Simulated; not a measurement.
# Cl_O (−1) in a 54-atom cell of SrO (Fm-3m), part 2 of 2

Aim: the structure, spin and electronic states of Cl_O in SrO (Fm-3m) with charge −1. The model is a cell of 54 host atoms with 1 O taken out and 1 Cl put in.

Plane-wave PAW DFT, r2SCAN; relaxation and single points of a defect supercell at fixed charge in a uniform background.

So far: The structure; Geometry, r2SCAN.

### 3. Levels and charges at this geometry

Level of this step: plane-wave PAW DFT, r2SCAN; single point of a charged defect supercell on the structure relaxed with r2SCAN; PAW set soft_1.

Defect states can disperse in a cell of this size, so the energy is taken again at a 2×2×2 shifted mesh, on the relaxed structure. This run also reports how far each state near the gap is spread.

The sampling is now a 2×2×2 shifted mesh.

File qm1.point/input.yaml:

```yaml
crystal:
  checkpoint: "../qm1.relax.run"
  host: checkpoint
total_charge: -1
basis:
  ecutwfc: 500
  xc_grid: 2
hamiltonian:
  xc: r2scan
  pseudopotentials: { kind: paw, paw: { folder: soft_1 } }
kpoints:
  mp_grid: { grid: [2, 2, 2], shift: [0.5, 0.5, 0.5] }
scf:
  occupations: { method: fermi_dirac, width: 0.01 }
  max_iter: 60
output:
  forces: true
  eigenvalues: true
  charged_corrections:
    epsilon: 3.86
    static_epsilon: 21.43
    defect_position: [0.666667, 0.666667, 0.333333]
  eigenstates: { localisation: true }
  populations: true
  band_densities: [{ bands: [v1, v1] }, { bands: [c1, c1] }]
  write_density: true
  write_potential: true
  volumetric_format: npy
checkpoint:
  read: "../qm1.relax.run"
  write: "../qm1.point.run"
  compress: false
  write_wavefunctions: false
  write_every: 100000
```

The run is started by

```bash
$ dft run input.yaml --threads 4 --pin off --max-ram 15073MiB --backend cpu --events-out ev --progress --plain --runs-dir out
```

Numbers of over 12 decimals in the logs are rounded to 6 here.

What it wrote:

```text
[...]
crystal.checkpoint: the structure is that of <dir>, a `relax` run, at its step 7: its result, under r2scan at a charge of -1 e; 54 atoms read, 0 with a starting moment; crystal.structure_sha256 for this input is
[...]
Crystal: 54 atoms, lattice volume = 927.516 Å³
Basis set: ecut = 500 eV, 23505 PW (Γ), exchange–correlation on 160×160×160 points (8 copies of the dense FFT grid, shifted against one another)
Bands: 271, of which v1, the nominal top of the filled ones, is band 217 counted from 1 (216 counted from 0)
Symmetry: 1 space group operations
[...]
k-points: 4 of 8 (time reversal used)
[...]
Stability of the state it starts from, as read at its close in the unpolarized treatment: not read negative (Ritz values of 1 − χ₀K, real part plus size of imaginary part, from 1.0 to 1.6, by its mixing steps under no symmetry)
[...]
SCF iter   8: F=-111933.229446 eV  HF=-111933.229446 eV  |F-HF|=2.33e-9  |Δ(HF+E_count)|=   2.42e-8  Δρ=1.03e-6  dr2=6.01e-9  dr2_τ=8.19e-10  ethr=2.30e-11  ⟨swp⟩=22.5  Hψ=10778  notcnv=0
SCF 1 converged in 8 iterations: F = -111933.229446 eV  dr2 = 6.01e-9
[...]
SCF converged after 8 iterations
Free energy (F): -111933.229446 eV
[...]
Internal energy: -111933.226775 eV  (E = F + TS)
E sigma→0 (E₀):  -111933.228110 eV
Entropy (-TS):   -0.002670 eV (-0.049 meV/atom)
Fermi energy:    11.788876 eV
[...]
--- Forces (eV/Å), atoms counted from 1 ---
  atom   1  Sr    -0.10327337     0.04781086     0.04869577
  atom   2  O      0.06424886    -0.04281762    -0.03684418
  [... 24 atoms left out ...]
  atom  27  Sr    -0.10388223     0.03847733     0.04488548
  [... 3 atoms left out ...]
  atom  31  Sr     0.04628448     0.06121722    -0.11908170
  [... 1 atom left out ...]
  atom  33  Sr    -0.03542740    -0.04242307     0.10150473
  atom  34  O      0.05351821     0.02187003    -0.06407874
  [... 1 atom left out ...]
  atom  36  O      0.00909729     0.00444389    -0.01350674
  [... 6 atoms left out ...]
  atom  43  Sr     0.03611195    -0.11724369     0.05734275
  [... 1 atom left out ...]
  atom  45  Sr     0.11839868    -0.06461876    -0.03791544
  [... 3 atoms left out ...]
  atom  49  Sr    -0.05857352     0.11659461    -0.03827446
  [... 2 atoms left out ...]
  atom  52  Cl    -0.00215687    -0.00132049     0.00370544
  [... 1 atom left out ...]
  atom  54  O      0.05902938    -0.02666699    -0.05980617
  max |Σ_I F_I| component: 2.03e-3 eV/Å
--- Charged-cell corrections in eV (Makov–Payne, q = -1.000 e, ε = 3.860 of the electrons, 21.430 with the ions) ---
[...]
E_corr1          = +0.552417  (monopole, q²α_M/2εL)
  F Makov-Payne    = n/a  (the rows are of the electrons' constant alone; dft place-levels tells what screens the charge)
[...]
--- Band table (eV) ---
[...]
[... further k-points left out ...]
--- Löwdin populations: 54 sites ---
  site symbol       q [e]
     0     Sr      8.3299
     1      O      7.3803
  [... 24 atoms left out ...]
    26     Sr      8.3253
  [... 3 atoms left out ...]
    30     Sr      8.3254
  [... 1 atom left out ...]
    32     Sr      8.3253
    33      O      7.3728
  [... 1 atom left out ...]
    35      O      7.3760
  [... 6 atoms left out ...]
    42     Sr      8.3253
  [... 1 atom left out ...]
    44     Sr      8.3253
  [... 3 atoms left out ...]
    48     Sr      8.3253
  [... 2 atoms left out ...]
    51     Cl      7.6729
  [... 1 atom left out ...]
    53      O      7.3728
  spilling = 0.022305 (of n_electrons = 434.000000)
--- Band densities, each state counted as filled ---
  window                                       electrons  max residual (eV)  cut levels
  bands: [v1, v1]                               2.000000             3.3e-9           0
  bands: [c1, c1]                               2.000000             1.3e-4           0
```

It took 2.6 min on 4 threads of Arm Neoverse V1, shared host; peak memory 5.7 GiB; 10 min of CPU time.

Reading the cycles: dr2 is the Hartree energy of the density residual (eV), the measure of convergence; HF is the Harris–Foulkes estimate of the energy, which meets the free energy F at convergence.

Under r2SCAN at a 2×2×2 shifted mesh the largest force component on this structure is 0.12 eV/Å, so it isn't at rest in these settings.

From eigenstates.tsv, first k-point; energies on the run's zero. The participation number counts the atoms that a state is spread over, of 54; bands count from 0.

| spin | band | energy (eV) | occupation | participation | largest share on | share |
| --- | --- | --- | --- | --- | --- | --- |
| both | 211 | 7.478 | 2.00 | 19.2 | O28 | 0.08 |
| both | 212 | 7.484 | 2.00 | 19.8 | O6 | 0.11 |
| both | 213 | 7.490 | 2.00 | 19.6 | O26 | 0.10 |
| both | 214 | 7.560 | 2.00 | 20.1 | O42 | 0.07 |
| both | 215 | 7.561 | 2.00 | 20.0 | O6 | 0.08 |
| both | 216 | 11.764 | 1.85 | 48.1 | Cl52 | 0.03 |
| both | 217 | 11.814 | 0.15 | 48.5 | Cl52 | 0.03 |
| both | 218 | 11.877 | 0.00 | 46.3 | Cl52 | 0.05 |
| both | 219 | 12.237 | 0.00 | 47.7 | Cl52 | 0.03 |
| both | 220 | 12.274 | 0.00 | 48.0 | Cl52 | 0.03 |
| both | 221 | 12.456 | 0.00 | 47.6 | Sr39 | 0.03 |

Under r2SCAN at the first k-point of a 2×2×2 shifted mesh, the highest filled state is spread over 48 of 54 atoms, and the lowest empty one, 0.05 eV above it, is spread over 49 of 54 atoms.

Valence electrons by atom (Löwdin), nearest atoms first, with the excess over far atoms of the same element, which can also hold differences between inequivalent host sites (the log counts sites from 0):

| atom | distance from the centre (Å) | electrons | excess |
| --- | --- | --- | --- |
| Cl52 | 0.01 | 7.673 | - |
| Sr27 | 2.78 | 8.325 | -0.004 |
| Sr33 | 2.78 | 8.325 | -0.004 |
| Sr31 | 2.79 | 8.325 | -0.004 |
| Sr45 | 2.79 | 8.325 | -0.004 |
| Sr43 | 2.79 | 8.325 | -0.004 |
| Sr49 | 2.79 | 8.325 | -0.004 |
| O36 | 3.63 | 7.376 | 0.000 |

Smooth density of the highest filled band in the ac plane at fractional y = 0.667, through the centre, with atoms of O and Cl within 0.45 Å of it.

Ten steps, logarithmic in the rise over the least value, from '0' (0.21 × 1e-3 Å⁻³) to '9' (5.41 × 1e-3 Å⁻³), each cell a mean:
```
6556787655653467776677545777545
5556788865433457887766445777754
6667889886666667888876666778876
7788888887788887788888877777777
7888888776789998766778888877666
5778887765578999865567788876544
5567776555567899864466677876544
7645776556775678764578656776557
6435788766764367765478656777656
4335799986530467887645456788765
6556799998655678899876556789887
7777789998777788999988777788887
7788877787778899889988888777777
6788876555557899988888888876545
6678887544545789988888888875345
8767887667875578888888888886458
7656788766775467888888888988657
4445788876555457888888888999875
6556788887666667888888988999987
7777778887777877788888999889988
7788877777778888766678999987777
5678876555567898754446899987544
4457776435555788753465578886414
7546776546764577764688556776446
```
Columns run along a (10.9 Å), rows up along c (10.9 Å). Atoms in or near the plane, at fractional coordinates: O at (0.00, 0.00), O at (0.00, 0.33), O at (0.00, 0.67), O at (0.33, 0.00), O at (0.34, 0.33), O at (0.33, 0.67), O at (0.67, 0.00), Cl at (0.67, 0.33), O at (0.67, 0.66).

Smooth density of the lowest empty band in the ac plane at fractional y = 0.667, through the centre, with atoms of O and Cl within 0.45 Å of it.

Ten steps, logarithmic in the rise over the least value, from '_' (0.41 × 1e-3 Å⁻³) to '@' (8.57 × 1e-3 Å⁻³), each cell a mean:
```
%%##==--==****==----##%%**==++******++++####++--==******++==**
====----==******==::..====--==**######**++--__::++**######++==
==----==++********++==========++########**++::::==**##%%%%##**
**++++++****************####********########**++++++**######**
++************++++++**##%%%%%%##**++==++**########**++++++++++
--==++******++========**##%%%%%%##==....==++**######++==------
==::--++****====**%%##++**##%%%%##==::++++++++********++==**##
%%++__==****++==++@@@@%%++++**##**==__++%%##++==++****++==**%%
%%##--::**####**++**@@@@##--++******--::**%%**==++******==--==
==++--::**##%%%%##++++****--++**######++==++++==++**####**++--
========++##%%%%%%##++======++##%%%%%%%%**++::::==**##%%####++
******++****##%%%%##******######%%%%%%%%%%**++--==++########**
****####****************##%%%%%%####%%%%%%##**======++******++
==**######**==------::++##%%%%%%%%####%%%%##++======----------
++++**######++..::++==..++##%%%%%%%%####%%**==++++++++--::====
%%**==**####**====##%%##==++####%%%%%%####****########++==++##
##**::--**####**++++##%%**--++********++**##%%%%%%%%%%##**==**
----..__==**####**++==++++::::==++++==++**%%%%%%%%%%@@%%%%**--
==========**######**++++++++==--======++##%%%%%%##%%%%%%%%##**
**********++**************##**++======**##%%%%%%%%####%%%%##**
**####%%##**++++++++++**##%%%%##**==--==**##%%@@%%%%##****++++
==++##%%##**++--==++==++**##%%##**==::::==++##%%%%%%##++------
++==++**##**++--++##**--==**####**==::==**++++**####**==--++##
%%**==++****++--==%%%%**--==++****==--++%%%%==--++****==--**%%
```
Columns run along a (10.9 Å), rows up along c (10.9 Å). Atoms in or near the plane, at fractional coordinates: O at (0.00, 0.00), O at (0.00, 0.33), O at (0.00, 0.67), O at (0.33, 0.00), O at (0.34, 0.33), O at (0.33, 0.67), O at (0.67, 0.00), Cl at (0.67, 0.33), O at (0.67, 0.66).

Electrostatic potential energy in the ac plane at fractional y = 0.667, through the centre, with atoms of O and Cl within 0.45 Å of it. With pseudopotentials it is smooth inside the atoms' cores, unlike the true potential.

Ten even steps from '_' (-30 eV) to '@' (13 eV), each cell a mean:
```
__..**@@@@@@@@@@@@++..__==@@@@@@@@@@@@##::__::%%@@@@@@@@@@%%--
##**%%@@@@@@@@@@@@@@%%**##@@@@@@@@@@@@@@%%**##@@@@@@@@@@@@@@@@
@@@@@@@@@@@@@@@@@@@@@@@@@@@@@@@@@@@@@@@@@@@@@@@@@@@@@@@@@@@@@@
@@@@@@@@@@@@@@@@@@@@@@@@@@@@@@@@@@@@@@@@@@@@@@@@@@@@@@@@@@@@@@
@@@@@@@@@@@@@@@@@@@@@@@@@@@@@@@@@@@@@@@@@@@@@@@@@@@@@@@@@@@@@@
@@@@@@@@@@@@@@@@@@@@@@@@@@@@@@@@@@@@@@@@@@@@@@@@@@@@@@@@@@@@@@
++@@@@@@@@@@@@@@##--==%%@@@@@@@@@@@@%%==--**@@@@@@@@@@@@@@++--
__--%%@@@@@@@@@@##..__..##@@@@@@@@@@%%::____++@@@@@@@@@@@@==__
__..**@@@@@@@@@@@@++..__==@@@@@@@@@@@@##::__::%%@@@@@@@@@@%%--
##**%%@@@@@@@@@@@@@@%%**##@@@@@@@@@@@@@@%%****@@@@@@@@@@@@@@@@
@@@@@@@@@@@@@@@@@@@@@@@@@@@@@@@@@@@@@@@@@@@@@@@@@@@@@@@@@@@@@@
@@@@@@@@@@@@@@@@@@@@@@@@@@@@@@@@@@@@@@@@@@@@@@@@@@@@@@@@@@@@@@
@@@@@@@@@@@@@@@@@@@@@@@@@@@@@@@@@@@@@@@@@@@@@@@@@@@@@@@@@@@@@@
@@@@@@@@@@@@@@@@@@@@@@@@@@@@@@@@@@%%##**##%%@@@@@@@@@@@@@@@@@@
++%%@@@@@@@@@@@@##--==##@@@@@@@@@@%%==____::##@@@@@@@@@@@@++--
__--%%@@@@@@@@@@##..__..##@@@@@@@@%%==______..##@@@@@@@@@@==__
__..**@@@@@@@@@@@@++..__--@@@@@@@@@@%%--______==%%@@@@@@@@%%--
##**%%@@@@@@@@@@@@@@%%**##@@@@@@@@@@@@%%++::::++%%@@@@@@@@@@@@
@@@@@@@@@@@@@@@@@@@@@@@@@@@@@@@@@@@@@@@@@@%%%%%%@@@@@@@@@@@@@@
@@@@@@@@@@@@@@@@@@@@@@@@@@@@@@@@@@@@@@@@@@@@@@@@@@@@@@@@@@@@@@
@@@@@@@@@@@@@@@@@@@@@@@@@@@@@@@@@@@@@@@@@@@@@@@@@@@@@@@@@@@@@@
@@@@@@@@@@@@@@@@@@@@@@@@@@@@@@@@@@@@@@@@@@@@@@@@@@@@@@@@@@@@@@
++%%@@@@@@@@@@@@##--==##@@@@@@@@@@@@%%==--**@@@@@@@@@@@@@@++--
__--%%@@@@@@@@@@**____..##@@@@@@@@@@%%::____++@@@@@@@@@@@@==__
```
Columns run along a (10.9 Å; values clipped at the 3rd and 97th percentile), rows up along c (10.9 Å). Atoms in or near the plane, at fractional coordinates: O at (0.00, 0.00), O at (0.00, 0.33), O at (0.00, 0.67), O at (0.33, 0.00), O at (0.34, 0.33), O at (0.33, 0.67), O at (0.67, 0.00), Cl at (0.67, 0.33), O at (0.67, 0.66).

From the caveats of place-levels on the r2SCAN run of this state at a 2×2×2 shifted mesh, each cut to its opening words:

- charge −1: it parts from the run at its places by a charge that spreads by about 3.8 Å along one vector (1.5 Å or more is wide), by its potential at epsilon 3.86, taken [...]
- charge −1: a band-filling correction moves a carrier to the host's band edge, which changes its energy by -0.230 eV
- charge −1: its alignment with the host at atomic sites is doubtful: the cell is too small to show whether the defect's potential has decayed: take a larger one
- charge −1: the host's ions (past the first shell or, of a walk that freed a part, those that it held) aren't shown at rest: they stand up to 0.043 Å off their sites, 0.16 [...]

### 4. Outcome

| Quantity | Value |
| --- | --- |
| charge | −1 |
| total moment | none, the run has no spin polarisation |
| energy gained in the first finished relaxation of this state as set up | 2.08 eV, from the randomly displaced start |
| largest displacement from the ideal sites | 0.21 Å |
| neighbours of Cl52 | Sr 2.79, Sr 2.79, Sr 2.79, Sr 2.79, Sr 2.79, Sr 2.79 Å |
| move of Cl52 off its site | 0.00 Å |
| highest filled state at the first k-point | spread over 48 of 54 atoms |
| lowest empty state at the first k-point | 0.05 eV above it, spread over 49 of 54 atoms |

At charge −1 the cell relaxes by 2.08 eV from its start (a figure that depends in part on that start) in its first finished relaxation; after the last one (r2SCAN) atoms stand up to 0.21 Å from the ideal sites; at the first k-point the highest filled state is spread over 48 of 54 atoms and the lowest empty one lies 0.05 eV above it. place-levels (r2SCAN) holds charge −1 at 0 μB (lowest) and 2 μB (0.35 eV over the lowest), and puts (0/−1) at 3.86 eV (with band filling) above the valence top, with a gap of 3.80 eV. The energy fell by 2.076 eV from the randomly displaced start; against the sites as typed, Sr45 ends farthest off, by 0.21 Å, once the mean shift is taken out. Against a neutral run at the same places, place-levels reads the difference in charge as wide (3.81 Å where it is widest against the cell, wide from 1.55 Å); the carrier so read can be that of either run. Under r2SCAN at a 2×2×2 shifted mesh, the place-levels run that reads this state adds a band-filling term of -0.23 eV, which it does where it finds carriers beyond a band edge of the host. Limits: r2SCAN makes the gap too small and tends to spread out bound carriers; force components of up to 0.12 eV/Å remain in a run at the final settings.

[Logs are printed without paths, hosts, clocks, repeated set-up lines and the standing remarks that a program may print on its own settings, such as how far it seeks lower states.]

[Hosts, paths, dates, database ids (printed as entryN), source tags and the programs' standing remarks are cut or masked in the printed files.]

[A defect's name tells the site on which it was built; relaxed atoms can leave that site.]

[For some hosts the program warned that the k-mesh of the response run may be too coarse for force constants and the static dielectric constant; such warnings are not shown here.]
